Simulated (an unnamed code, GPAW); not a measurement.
# Cost against accuracy in the optics of InS3I (model structure), part 2 of 2

Settings are changed, step by step, from a base run on InS3I (model structure). The cell was made here by substitution or stacking, whether or not such a phase is known. It was built so: All O replaced by S and Tl replaced by In in the R3m structure of TlIO3. The cell is first relaxed with the unnamed code.

GPAW 26.7.0; DFT, revPBE, plane-wave PAW (GPAW data sets), scalar-relativistic, RPA, optical limit.

So far, electronic dielectric constant ε∞, mean over x, y and z (by symmetry where fewer were run): step 5 (dielectric function, RPA) 7.06.

**9. ALDA kernel**

ALDA on top of RPA lets exchange and correlation respond too.

This step: DFT, revPBE, plane-wave PAW (GPAW data sets), scalar-relativistic, linear-response TDDFT with the ALDA kernel, optical limit (GPAW 26.7.0).

Input file df.py:

```python
from gpaw.response.df import DielectricFunction

df = DielectricFunction('full.gpw', frequencies={'type': 'nonlinear', 'domega0': 0.03, 'omega2': 8},
                        ecut=30,
                        eta=0.1,
                        nbands=48,
                        txt='df.txt')
for direction in ['x']:
    df.get_dielectric_function(xc='ALDA', direction=direction, filename=f'df_{direction}.csv')
```

Launch:

```console
$ OMP_NUM_THREADS=1 python df.py
```

Read-outs, printed or worked out from the files:

* electronic dielectric constant ε∞ along x: 8.86

The runs together. Im ε against photon energy; read off at these points:

| photon energy (eV) | base run | ALDA kernel |
| --- | --- | --- |
| 0.000 | 0 | 0 |
| 0.250 | 0.102 | 0.107 |
| 0.500 | 0.253 | 0.263 |
| 0.750 | 0.606 | 0.631 |
| 1.000 | 2.56 | 2.66 |
| 1.250 | 5.87 | 6.12 |
| 1.500 | 7.18 | 7.59 |
| 1.750 | 6.72 | 7.00 |
| 2.000 | 6.95 | 6.98 |
| 2.250 | 6.04 | 6.07 |
| 2.500 | 6.15 | 6.20 |
| 2.750 | 5.05 | 5.12 |
| 3.000 | 4.84 | 4.97 |
| 3.250 | 3.87 | 4.15 |
| 3.500 | 3.14 | 3.49 |
| 3.750 | 3.14 | 3.66 |
| 4.000 | 3.87 | 4.70 |
| 4.250 | 5.13 | 6.13 |
| 4.290 | 5.28 | 6.19 |
| 4.500 | 4.81 | 5.38 |
| 4.750 | 4.16 | 4.47 |
| 5.000 | 3.78 | 3.88 |
| 5.250 | 3.03 | 3.15 |
| 5.500 | 2.54 | 3.01 |
| 5.750 | 3.41 | 4.26 |
| 5.816 | 3.64 | 4.35 |
| 6.000 | 3.61 | 3.98 |
| 6.250 | 2.63 | 2.48 |
| 6.500 | 1.59 | 1.67 |
| 6.750 | 1.65 | 1.97 |
| 7.000 | 1.77 | 2.13 |
| 7.250 | 2.02 | 2.45 |
| 7.500 | 2.17 | 2.62 |
| 7.750 | 2.11 | 2.83 |
| 8.000 | 2.63 | 3.93 |
| 8.208 | 3.26 | 3.22 |
| 8.250 | 3.18 | 3.10 |
| 8.500 | 2.62 | 2.86 |
| 8.750 | 2.62 | 2.96 |
| 9.000 | 2.74 | 2.93 |
| 9.250 | 2.13 | 2.20 |
| 9.500 | 2.07 | 2.19 |
| 9.750 | 1.84 | 1.92 |
| 10.000 | 1.81 | 1.87 |
| 10.250 | 1.88 | 1.81 |
| 10.500 | 1.68 | 1.58 |

ε∞ along x goes from 8.44 to 8.86.

**10. Local-field cutoff, 130 eV**

The size of the dielectric matrix is changed.

This step: DFT, revPBE, plane-wave PAW (GPAW data sets), scalar-relativistic, RPA, optical limit (GPAW 26.7.0).

Input file df.py:

```python
from gpaw.response.df import DielectricFunction

df = DielectricFunction('full.gpw', frequencies={'type': 'nonlinear', 'domega0': 0.03, 'omega2': 8},
                        ecut=130,
                        eta=0.1,
                        nbands=48,
                        txt='df.txt')
for direction in ['z']:
    df.get_dielectric_function(xc='RPA', direction=direction, filename=f'df_{direction}.csv')
```

Launch:

```console
$ OMP_NUM_THREADS=1 python df.py
```

This step gave:

* electronic dielectric constant ε∞ along z: 4.270

The Im ε has structure finer than the step of the table below, so its rows give means over 0.25 eV, whole bins alone (the curve runs from 0 to 10.7 eV). Peaks (eV: height): base run 1.314: 2.42, 5.416: 6.35, 8.578: 2.59; local-field cutoff, 130 eV 1.314: 2.39, 5.466: 6.38, 8.578: 2.60.

The runs together. Table of Im ε by photon energy; means over each step:

| photon energy (eV) | base run | local-field cutoff, 130 eV |
| --- | --- | --- |
| 0.25 | 0.0335 | 0.0327 |
| 0.50 | 0.0850 | 0.0827 |
| 0.75 | 0.221 | 0.213 |
| 1.00 | 1.02 | 0.975 |
| 1.25 | 2.30 | 2.25 |
| 1.50 | 1.74 | 1.75 |
| 1.75 | 0.877 | 0.878 |
| 2.00 | 0.936 | 0.931 |
| 2.25 | 1.20 | 1.21 |
| 2.50 | 1.38 | 1.38 |
| 2.75 | 1.55 | 1.51 |
| 3.00 | 1.74 | 1.73 |
| 3.25 | 1.36 | 1.41 |
| 3.50 | 1.29 | 1.31 |
| 3.75 | 1.33 | 1.34 |
| 4.00 | 1.62 | 1.57 |
| 4.25 | 1.78 | 1.70 |
| 4.50 | 2.10 | 1.99 |
| 4.75 | 2.30 | 2.15 |
| 5.00 | 3.29 | 2.92 |
| 5.25 | 5.43 | 4.75 |
| 5.50 | 5.58 | 5.89 |
| 5.75 | 3.16 | 3.74 |
| 6.00 | 1.96 | 2.22 |
| 6.25 | 1.23 | 1.36 |
| 6.50 | 0.967 | 1.01 |
| 6.75 | 1.42 | 1.51 |
| 7.00 | 1.19 | 1.25 |
| 7.25 | 1.08 | 1.10 |
| 7.50 | 1.25 | 1.26 |
| 7.75 | 1.28 | 1.29 |
| 8.00 | 1.51 | 1.52 |
| 8.25 | 1.62 | 1.62 |
| 8.50 | 2.30 | 2.25 |
| 8.75 | 2.21 | 2.29 |
| 9.00 | 1.84 | 1.74 |
| 9.25 | 1.70 | 1.64 |
| 9.50 | 1.64 | 1.60 |
| 9.75 | 1.76 | 1.75 |
| 10.00 | 1.60 | 1.64 |
| 10.25 | 1.46 | 1.45 |
| 10.50 | 1.67 | 1.67 |

ε∞ along z goes from 4.30 to 4.27.

**11. Runs side by side**

Missteps, static runs and runs along another axis are left out of this table.

Results by setting:

| no. | run | electronic dielectric constant ε∞ along x |
| --- | --- | --- |
| 1 | dielectric function, RPA | 8.44 |
| 2 | fewer bands | 8.035 |
| 3 | long-range kernel, α = 0.5 with scissors of 1 eV | 7.925 |
| 4 | ALDA kernel | 8.86 |

**12. What came out**

```json
{
 "electronic dielectric constant ε∞, mean over x, y and z (by symmetry where fewer were run) (RPA)": "7.06"
}
```

ε∞, missteps apart, moves most in “long-range kernel, α = 0.5 with scissors of 1 eV, E ∥ x” (-6 %), “ALDA kernel, E ∥ x” (+5 %) and “fewer bands, E ∥ x” (-5 %). It changes by under 1 % in “local-field cutoff, 130 eV, E ∥ z”. On the mesh the gap is 0.71 eV and the least direct gap 0.73 eV. Across the runs of step 11 the electronic dielectric constant ε∞ along x runs from 7.92 (long-range kernel, α = 0.5 with scissors of 1 eV) to 8.86 (ALDA kernel). In the base spectrum excitons and phonon-assisted transitions are missing; revPBE gaps are as a rule too small, which pulls the onset down and ε∞ up. Long-range and bootstrap kernels model the attraction of electron and hole only roughly. Spin-orbit coupling is left out although heavy atoms are present. The curves end at 11 eV, about where the summed bands run out. The cell grew by 16 % in the relaxation, which can come from the guessed start or, where layers or molecules are weakly bound, from the missing dispersion term; a larger cell lowers ε. In the base run the sum runs over mesh points 0.19 Å⁻¹ apart with no interpolation, so peaks are partly noise of the mesh; over so small a direct gap single mesh points weigh heavily, so ε∞, n and their changes from run to run can be far off. Besides steps told in other documents, this task had 1 run with a known fault of program or setting; those not told in a step above aren't shown.

[Machine, clock and banner lines and Python warnings are left out of the logs.]

[Logs are printed without paths, hosts, clocks, repeated set-up lines and the standing remarks that a program may print on its own settings, such as how far it seeks lower states.]

[Hosts, paths, dates, database ids (printed as entryN), source tags and the programs' standing remarks are cut or masked in the printed files.]
